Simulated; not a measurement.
An input for the program (LaNbO4 (C2/c)):

```yaml
crystal:
  lattice:
    - [3.6708003299, -5.7595, 0.0]
    - [3.6708003299, 5.7595, 0.0]
    - [-3.4059400324, 0.0, 3.931042379]
  atoms:
    - { symbol: La, position: [0.6299844719, 0.3700155281, 0.25] }
    - { symbol: La, position: [0.3700155281, 0.6299844719, 0.75] }
    - { symbol: Nb, position: [0.1021045416, 0.8978954584, 0.25] }
    - { symbol: Nb, position: [0.8978954584, 0.1021045416, 0.75] }
    - { symbol: O, position: [0.0552478889, 0.6492337013, 0.3415243402] }
    - { symbol: O, position: [0.3507662987, 0.9447521111, 0.1584756598] }
    - { symbol: O, position: [0.9447521111, 0.3507662987, 0.6584756598] }
    - { symbol: O, position: [0.6492337013, 0.0552478889, 0.8415243402] }
    - { symbol: O, position: [0.7953590848, 0.7316029856, 0.8130016407] }
    - { symbol: O, position: [0.2683970144, 0.2046409152, 0.6869983593] }
    - { symbol: O, position: [0.2046409152, 0.2683970144, 0.1869983593] }
    - { symbol: O, position: [0.7316029856, 0.7953590848, 0.3130016407] }
kpoints:
  mp_grid: { grid: [4, 4, 4] }
hamiltonian:
  xc: lda
scf:
  occupations: { method: fixed }
gw:
  n_empty_bands: 763
  ecut_chi: 160.0
  qp_bands: [v4, c4]
  qp_kpoints: band_edges
  screening: { model: contour_deformation }
```

```sh
dft run input.yaml --threads 24 --pin off --max-ram 82944MiB --backend cuda --events-out ev --progress --plain --runs-dir out --devices 1 --max-vram 78GiB
```

Q: Estimate wall time and host memory on 1 × NVIDIA GB200 (shared by 2 runs) with 24 threads of Arm Neoverse V2, shared host.

It took 61 s; on shared hardware allow 30 s to 2 min. Peak host memory was 4.4 GiB. The sizes that set the cost: 3257 plane waves a state, 24 irreducible k points, 811 bands summed, 749 plane waves in the screening and 8 SCF cycles.

The screening grows as filled bands × empty bands × pairs of k points, times the square of the screening basis for the matrix.

[Paths, hosts, dates, memory and timing lines, banners, echoed tables and standing remarks are left out of the program output.]

[Logs are printed without paths, hosts, clocks, repeated set-up lines and the standing remarks that a program may print on its own settings, such as how far it seeks lower states.]

[Runs of the session that timed out or met a known fault of the program may be left out.]

[Cells called generated may have been cut or substituted from an entry of the Crystallography Open Database or the Materials Project.]

[Hosts, paths, dates, database ids (printed as entryN), source tags and the programs' standing remarks are cut or masked in the printed files.]
